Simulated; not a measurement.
## Quasiparticle gap of SnSe2 (layers cut from the bulk crystal)

Wanted: the gap of SnSe2 (layers cut from the bulk crystal) with a many-body correction, and the time that it takes.

Calculated with an electronic-structure code; PBE, then G0W0 on it, plane waves, PAW.

This is a report of a sequence of runs, with most program output left out.

## 1. Set-up

The cell holds 3 atoms: 2 Se and 1 Sn. Its edges and angles: a = 3.811 Å, b = 3.811 Å, c = 33.300 Å, α = 90.0°, β = 90.0°, γ = 120.0°. It derives from SnSe2. Vacuum lies along c.

The start is a generated structure, not a measured one. At the settings of the band run the largest force is still 0.08 eV/Å. The Coulomb interaction is cut off across the vacuum.

## 2. Relaxing the structure

The structure is relaxed first.

This step: DFT, PBE-D3(BJ), plane waves, PAW; PAW set soft_1.

The input, input.yaml:

```yaml
crystal:
  lattice:
    - [3.811, 0.0, 0.0]
    - [-1.9055, 3.3004228138, 0.0]
    - [0.0, 0.0, 33.3]
  atoms:
    - { symbol: Se, position: [0.33333333, 0.66666667, 0.4541182028] }
    - { symbol: Sn, position: [0.0, 0.0, 0.5] }
    - { symbol: Se, position: [0.66666667, 0.33333333, 0.5458817972] }
  periodic: [true, true, false]
kpoints:
  mp_grid: { grid: [6, 6, 1] }
hamiltonian:
  xc: pbe
  dispersion: d3bj
  pseudopotentials: { kind: paw, paw: { folder: soft_1 } }
scf:
  occupations: { method: fermi_dirac, width: 0.02 }
relax:
  f_tol: 0.01
  max_steps: 100
  cell: {}
output:
  write_density: true
  write_potential: true
  elf: true
  volumetric_format: npy
```

Run with:

```
$ dft run input.yaml --threads 2 --pin off --max-ram 92160MiB --backend cuda --events-out ev --progress --plain --runs-dir out --devices 1 --max-vram 13GiB
```

Elapsed: 10 s, on 1 × NVIDIA H100 80GB HBM3 (shared by 6 runs) with 2 threads of AMD EPYC 7R13 (Zen 3), shared host; peak memory 1.1 GiB; 11 s of CPU time.

Relaxation path:

```tsv
step	energy less that of the first step (eV)	largest force component (eV/Å)	volume (Å³)
1	0.0000	0.7779	418.84
2	0.0758	1.0656	418.77
3	-0.0588	0.0711	422.32
4	-0.0593	0.0046	422.46
5*	-0.0594	0.0047	422.46
```

Relaxation steps marked * repeat the geometry before them on a plane-wave basis chosen anew for their cell, so energy and pressure can jump there. Relaxation step 2 was tried and not accepted.

Forces are held to the 12 operations that the run works with; a distortion that breaks them can't arise in this run.

```tsv
cell as run	before	after	change
a (Å)	3.811	3.827	+0.4 %
b (Å)	3.811	3.827	+0.4 %
```

The atoms that moved most (Å, along periodic axes as changes of fractional coordinates times the final cell, across vacuum about the mean position):

```tsv
atom	dx	dy	dz	length
Se1	0.000	0.000	-0.071	0.071
Se3	0.000	0.000	0.071	0.071
```

Final coordinates:

```cif
data_structure
_symmetry_space_group_name_H-M 'P 1'
_symmetry_Int_Tables_number 1
_cell_length_a 3.8274
_cell_length_b 3.8274
_cell_length_c 33.3000
_cell_angle_alpha 90.000
_cell_angle_beta 90.000
_cell_angle_gamma 120.000
_cell_volume 422.46
loop_
_atom_site_label
_atom_site_type_symbol
_atom_site_fract_x
_atom_site_fract_y
_atom_site_fract_z
_atom_site_occupancy
Se1 Se 0.33333 0.66667 0.45198 1
Sn2 Sn 0.00000 0.00000 0.50000 1
Se3 Se 0.66667 0.33333 0.54802 1
```

The program's warnings for this run: band table not solved further; xc potential rough in thin density.

## 3. The PBE band structure

Levels along a band path and on the mesh show where this functional puts the band edges.

This step: DFT, PBE, plane waves, PAW; PAW set soft_1.

The cell differs from the one that the last finished run ended in (c 33.300 → 29.600 Å).

The input, input.yaml:

```yaml
crystal:
  lattice:
    - [3.8274010816, 0.0, 0.0]
    - [-1.9137005408, 3.3146265671, 0.0]
    - [0.0, 0.0, 29.6]
  atoms:
    - { symbol: Se, position: [0.3333333333, 0.6666666667, 0.4459770115] }
    - { symbol: Sn, position: [0.0, 0.0, 0.5] }
    - { symbol: Se, position: [0.6666666667, 0.3333333333, 0.5540229885] }
  periodic: [true, true, false]
kpoints:
  mp_grid: { grid: [6, 6, 1] }
  band_path:
    path:
      - [0, 0, 0]
      - [0.5, 0, 0]
      - [0.3333333333333, 0.3333333333333, 0]
      - [0, 0, 0]
    npoints: 10
hamiltonian:
  xc: pbe
  pseudopotentials: { kind: paw, paw: { folder: soft_1 } }
scf:
  occupations: { method: fermi_dirac, width: 0.02 }
  n_extra_bands: 5
output:
  eigenvalues: true
  forces: true
  stress: true
  write_density: true
  write_potential: true
  elf: true
  volumetric_format: npy
```

Run time: 5.6 s. Hardware: 1 × NVIDIA H100 80GB HBM3 (shared by 6 runs) with 2 threads; peak memory 1 GiB.

This step gave:

| Item | Value |
| --- | --- |
| filled bands | 23 |
| gap | 0.7715 eV |
| valence top at | k = (0.100, 0.000, 0.000) |
| conduction bottom at | M |
| least direct gap | 1.117 eV |
| cell height | 29.60 Å |
| thickness between outer atoms | 3.198 Å |
| ionisation potential (top face) | 5.964 eV |
| electron affinity (top face) | 5.193 eV |

Over mesh and path the gap is 0.772 eV, from k = (0.100, 0.000, 0.000) to k = (0.500, 0.000, 0.000). The least direct gap found is 1.117 eV, at k = (0.500, 0.000, 0.000). On the 6×6×1 mesh alone the same run gives 0.783 eV, so that mesh misses an edge of PBE: 0.783 − 0.772 = +0.011 eV.

The electronic bands at the labelled points (eV, zero at the top of the highest nominally filled band):

```tsv
point	band 20	band 21	band 22	band 23	band 24	band 25	band 26	band 27
Γ	-0.46	-0.46	-0.07	-0.07	1.59	3.12	4.62	4.62
halfway	-1.90	-1.55	-0.87	-0.10	1.84	4.08	5.46	5.51
M	-2.33	-2.19	-0.75	-0.34	0.77	4.08	5.34	5.62
halfway	-3.05	-2.56	-0.89	-0.72	1.53	5.06	5.22	5.71
K	-3.64	-3.27	-0.88	-0.88	1.79	5.21	5.21	6.58
halfway	-2.79	-1.47	-0.94	-0.51	2.17	4.68	5.04	5.59
Γ	-0.46	-0.46	-0.07	-0.07	1.59	3.12	4.62	4.62
```

ELF in the ca plane at fractional y = 0.000, with atoms of Sn within 0.2 Å of it. It is the smooth field of the valence electrons, not physical close to the nuclei.

Ten even steps from '0' (0.00) to '9' (0.73), each cell a mean:
```
00000000000000000001232000232100000000000000
00000000000000000112343222343211000000000000
00000000000000012456764333467654210000000000
00000000000000135899986323689997521000000000
00000000000000147999986213689999741000000000
00000000000000136899986323689998631000000000
00000000000000024678875333578876420000000000
00000000000000001234553333355432100000000000
00000000000000000001333101332100000000000000
00000000000000000001232000232000000000000000
```
Columns run along c (16.0 Å, from fractional 0.20 to 0.74 of the cell), rows up along a (3.8 Å). Atoms in or near the plane, at fractional coordinates: Sn at (0.50, 0.00).

Valence density in the ca plane at fractional y = 0.000, with atoms of Sn within 0.2 Å of it. It is the smooth field of the valence electrons, not physical close to the nuclei.

Values in units of 1e0 e/Å³, 6 rows by 16 columns, each cell a mean:
```
0.0 0.0 0.0 0.0 0.0 0.0 0.0 0.2 4.1 2.7 0.1 0.0 0.0 0.0 0.0 0.0
0.0 0.0 0.0 0.0 0.0 0.0 0.1 0.2 0.4 0.4 0.2 0.1 0.0 0.0 0.0 0.0
0.0 0.0 0.0 0.0 0.0 0.0 0.1 0.3 0.2 0.2 0.3 0.1 0.0 0.0 0.0 0.0
0.0 0.0 0.0 0.0 0.0 0.0 0.1 0.3 0.2 0.2 0.3 0.1 0.0 0.0 0.0 0.0
0.0 0.0 0.0 0.0 0.0 0.0 0.1 0.2 0.9 0.7 0.1 0.0 0.0 0.0 0.0 0.0
0.0 0.0 0.0 0.0 0.0 0.0 0.0 0.2 5.7 3.8 0.1 0.0 0.0 0.0 0.0 0.0
```
Columns run along c (16.0 Å, from fractional 0.20 to 0.74 of the cell), rows up along a (3.8 Å). Atoms in or near the plane, at fractional coordinates: Sn at (0.50, 0.00).

## 4. One-shot GW

G0W0 replaces the xc potential by a self-energy built once from the orbitals of the start. Levels are corrected in the window of bands that the input names, at points of the mesh.

This step: G0W0 on PBE, plane waves, PAW; PAW set soft_1.

input.yaml, the sections that differ from step 3:

```yaml
kpoints:
  mp_grid: { grid: [6, 6, 1] }
scf:
  occupations: { method: fixed }
  convergence: { dr2_threshold: 1.0e-10 }
gw:
  n_empty_bands: 446
  ecut_chi: 65.0
  qp_bands: [v2, c2]
  qp_kpoints: band_edges
  screening: { model: contour_deformation }
# crystal, hamiltonian: as in step 3
# output: removed
```

Elapsed: 20 s, on 1 × NVIDIA H100 80GB HBM3 (shared by 6 runs) with 2 threads; peak memory 1.9 GiB.

Numbers from this step:

```
bands summed                                    : 469
plane waves in the screening matrix             : 477
q-points in the mesh                            : 36
G0W0 gap over the corrected points              : 1.702 eV
k of the valence top                            : 0, 0.1667, 0
k of the conduction bottom                      : 0, -0.5, 0
starting gap on the mesh                        : 0.7831 eV
Z at the valence top                            : 0.7148
Z at the conduction bottom                      : 0.7426
least direct G0W0 gap over the corrected points : 2.067 eV
```

Over 6 of 7 irreducible mesh points the G0W0 gap is 1.702 eV, from k = (0.000, 0.167, 0.000) to k = (0.000, -0.500, 0.000). The PBE gap of this run on the mesh is 0.783 eV. The two states that bound the G0W0 gap lie that far apart at the start, so the correction of the gap is 1.702 − 0.783 = +0.919 eV.

Labels follow the order of the start: v1 is the top filled band, c1 the lowest empty one; levels that stay degenerate share a row, the window can cut a multiplet, doubted levels are not marked in this list, bands outside the window were not corrected, and the list may be a part of the corrected levels. Levels before and after the correction, in eV, zero at the valence-band top of each column:

```tsv
	conduction bottom	valence top
Kohn-Sham	0.78	0.00
G0W0	1.70	0.00
```

```tsv
	level	occupation	energy (eV)
Kohn-Sham	(0 0.167 0) v2	2	-0.962
Kohn-Sham	(0 0.167 0) v1	2	0.000
Kohn-Sham	(0 0.167 0) c1	0	2.248
Kohn-Sham	(0 0.167 0) c2	0	3.870
Kohn-Sham	(0 -0.5 0) v2	2	-0.741
Kohn-Sham	(0 -0.5 0) v1	2	-0.334
Kohn-Sham	(0 -0.5 0) c1	0	0.783
Kohn-Sham	(0 -0.5 0) c2	0	4.092
G0W0	(0 0.167 0) v2	2	-1.086
G0W0	(0 0.167 0) v1	2	0.000
G0W0	(0 0.167 0) c1	0	3.293
G0W0	(0 0.167 0) c2	0	4.793
G0W0	(0 -0.5 0) v2	2	-0.849
G0W0	(0 -0.5 0) v1	2	-0.365
G0W0	(0 -0.5 0) c1	0	1.702
G0W0	(0 -0.5 0) c2	0	5.010
```

The parts of the quasiparticle energy for the two states that bound the G0W0 gap, in eV on the run's own scale (QP = start + Σx + Σc − Vxc, with Σc at the quasiparticle energy):

```tsv
edge	k	band	start	Σx	Σc	Vxc	Z	QP
valence top	(0.000, 0.167, 0.000)	23	−5.976	−17.472	1.603	−15.460	0.715	−6.385
conduction bottom	(0.000, -0.500, 0.000)	24	−5.193	−10.715	−2.591	−13.816	0.743	−4.683
```

## 5. Spin-orbit coupling in PBE

This run has two-component orbitals with spin-orbit coupling.

This step: DFT, PBE with spin-orbit coupling, plane waves, PAW; PAW set soft_1.

The input, input.yaml:

```yaml
crystal:
  lattice:
    - [3.8274010816, 0.0, 0.0]
    - [-1.9137005408, 3.3146265671, 0.0]
    - [0.0, 0.0, 29.6]
  atoms:
    - { symbol: Se, position: [0.3333333333, 0.6666666667, 0.4459770115] }
    - { symbol: Sn, position: [0.0, 0.0, 0.5] }
    - { symbol: Se, position: [0.6666666667, 0.3333333333, 0.5540229885] }
  periodic: [true, true, false]
kpoints:
  mp_grid: { grid: [6, 6, 1] }
  band_path:
    path:
      - [0.0, 0.0, 0.0]
      - [0.5, 0.0, 0.0]
      - [0.3333333333, 0.3333333333, 0.0]
      - [0.1, 0.0, 0.0]
    npoints: 1
hamiltonian:
  xc: pbe
  pseudopotentials: { kind: paw_fr, paw: { folder: soft_1 } }
scf:
  occupations: { method: fermi_dirac, width: 0.02 }
  n_extra_bands: 10
magnetization:
  noncollinear: true
  spin_orbit: true
output:
  eigenvalues: true
  forces: true
  stress: true
  write_density: true
  write_potential: true
  elf: true
  volumetric_format: npy
```

Elapsed: 9.8 s, on 1 × NVIDIA H100 80GB HBM3 (shared by 6 runs) with 2 threads; peak memory 1.2 GiB; 7.4 s of CPU time.

This step gave:

```
gap                             : 0.7255 eV
valence top at                  : Γ
conduction bottom at            : M
least direct gap                : 1.104 eV
cell height                     : 29.60 Å
thickness between outer atoms   : 3.198 Å
ionisation potential (top face) : 5.900 eV
electron affinity (top face)    : 5.175 eV
```

Over mesh and listed points the gap is 0.726 eV, from k = Γ to k = (0.500, 0.000, 0.000). The least direct gap found is 1.104 eV, at k = (0.500, 0.000, 0.000). PBE+SOC against PBE: 0.726 − 0.772 = −0.046 eV. Mesh, set of files and cutoff are the same, but the valence top lies at another k point, so this need not be the shift of one pair of states. The spin-orbit run sees mesh and listed points alone, so its gap is an upper bound: the coupling can move an edge off these points, and the change over the zone, its sign included where it is small, is not known.

## 6. The runs together

Each gap is the least one over the points named; times are wall times on shared hosts, not benchmarks. A G0W0 time includes the run's own self-consistent start. Runs with listed points see these and the mesh alone, so an edge that moves elsewhere is missed. Rows marked * are further runs, not shown as steps, whose inputs differ from the G0W0 step on the same start in the columns given; solver thresholds can differ too. Symmetry makes (0.500, 0.000, 0.000) and (0.000, -0.500, 0.000) one point.

```tsv
level	mesh	files, cutoff	bands summed, screening	points	gap (eV)	valence top	conduction bottom	least direct gap (eV)	time
PBE	6×6×1	soft_1 PAW, 420 eV	-	mesh and path	0.772	(0.100, 0.000, 0.000)	(0.500, 0.000, 0.000)	1.117	5.6 s
PBE+SOC	6×6×1	soft_1 PAW, 420 eV	-	mesh and listed points	0.726	Γ	(0.500, 0.000, 0.000)	1.104	9.8 s
G0W0@PBE*	6×6×1	soft_1 PAW, 420 eV	207, 36 eV	6 of 7 irreducible mesh points	1.681	(0.000, 0.167, 0.000)	(0.000, -0.500, 0.000)	2.068	19 s
G0W0@PBE	6×6×1	soft_1 PAW, 420 eV	469, 65 eV	6 of 7 irreducible mesh points	1.702	(0.000, 0.167, 0.000)	(0.000, -0.500, 0.000)	2.067	20 s
```

## 7. Outcome

```json
{
 "PBE gap over mesh and path": "0.772 eV, from k = (0.100, 0.000, 0.000) to k = (0.500, 0.000, 0.000)",
 "G0W0@PBE gap over 6 of 7 irreducible mesh points": "1.702 eV, from k = (0.000, 0.167, 0.000) to k = (0.000, -0.500, 0.000)",
 "PBE+SOC gap over mesh and listed points": "0.726 eV",
 "GW settings": "6×6×1 mesh, 446 empty bands, screening to 65 eV, PAW set soft_1 files",
 "known limits": "finite bands, screening cutoff and k mesh; no spin-orbit coupling in G0W0; screening cutoff under 40 eV in some runs"
}
```

**Reading.** Over 6 of 7 irreducible mesh points the G0W0 gap is 1.702 eV, from k = (0.000, 0.167, 0.000) to k = (0.000, -0.500, 0.000). The PBE gap of this run on the mesh is 0.783 eV. The two states that bound the G0W0 gap lie that far apart at the start, so the correction of the gap is 1.702 − 0.783 = +0.919 eV. The valence state moves by −6.385 − (−5.976) = −0.409 eV and the conduction state by −4.683 − (−5.193) = +0.510 eV, on the run's own scale; with 207 bands the edge states move by −0.137 and +0.761 eV, so the split between the edges depends on the bands and cutoff. Over mesh and path, PBE puts the valence top at k = (0.100, 0.000, 0.000), where no G0W0 correction was computed. The G0W0 gap over the whole zone is therefore not known from this run; at its settings it can only be equal to or under the 1.702 eV found, and no correction is carried over from another point. For the start itself the gap is 0.772 eV over mesh and path and 0.783 eV on the mesh of the G0W0 run. From 207 bands and 36 eV to 469 bands and 65 eV the gap moves by 1.702 − 1.681 = +0.021 eV; bands and screening cutoff rise together, so their parts are not told apart. Two runs can't test a law of convergence, so the limit is not known. PBE+SOC against PBE: 0.726 − 0.772 = −0.046 eV. Mesh, set of files and cutoff are the same, but the valence top lies at another k point, so this need not be the shift of one pair of states. The spin-orbit run sees mesh and listed points alone, so its gap is an upper bound: the coupling can move an edge off these points, and the change over the zone, its sign included where it is small, is not known. What spin-orbit coupling does to the G0W0 levels was not computed, so no sum with the G0W0 gap is formed. The G0W0 runs are scalar-relativistic. No pair of G0W0 runs that differ in the mesh alone is shown (6×6×1 is a supercell whose nearest images lie 23 Å apart), so the error from the mesh is not known here. G0W0 is shown with one set of atomic data (soft_1 PAW), so the error from the files is not known here. A screening cutoff under 40 eV is crude: G0W0@PBE with 207 bands at 36 eV.

[Paths, hosts, dates, memory and timing lines, banners, echoed tables and standing remarks are left out of the program output.]

[Logs are printed without paths, hosts, clocks, repeated set-up lines and the standing remarks that a program may print on its own settings, such as how far it seeks lower states.]

[Runs of the session that timed out or met a known fault of the program may be left out.]

[Cells called generated may have been cut or substituted from an entry of the Crystallography Open Database or the Materials Project.]

[Hosts, paths, dates, database ids (printed as entryN), source tags and the programs' standing remarks are cut or masked in the printed files.]
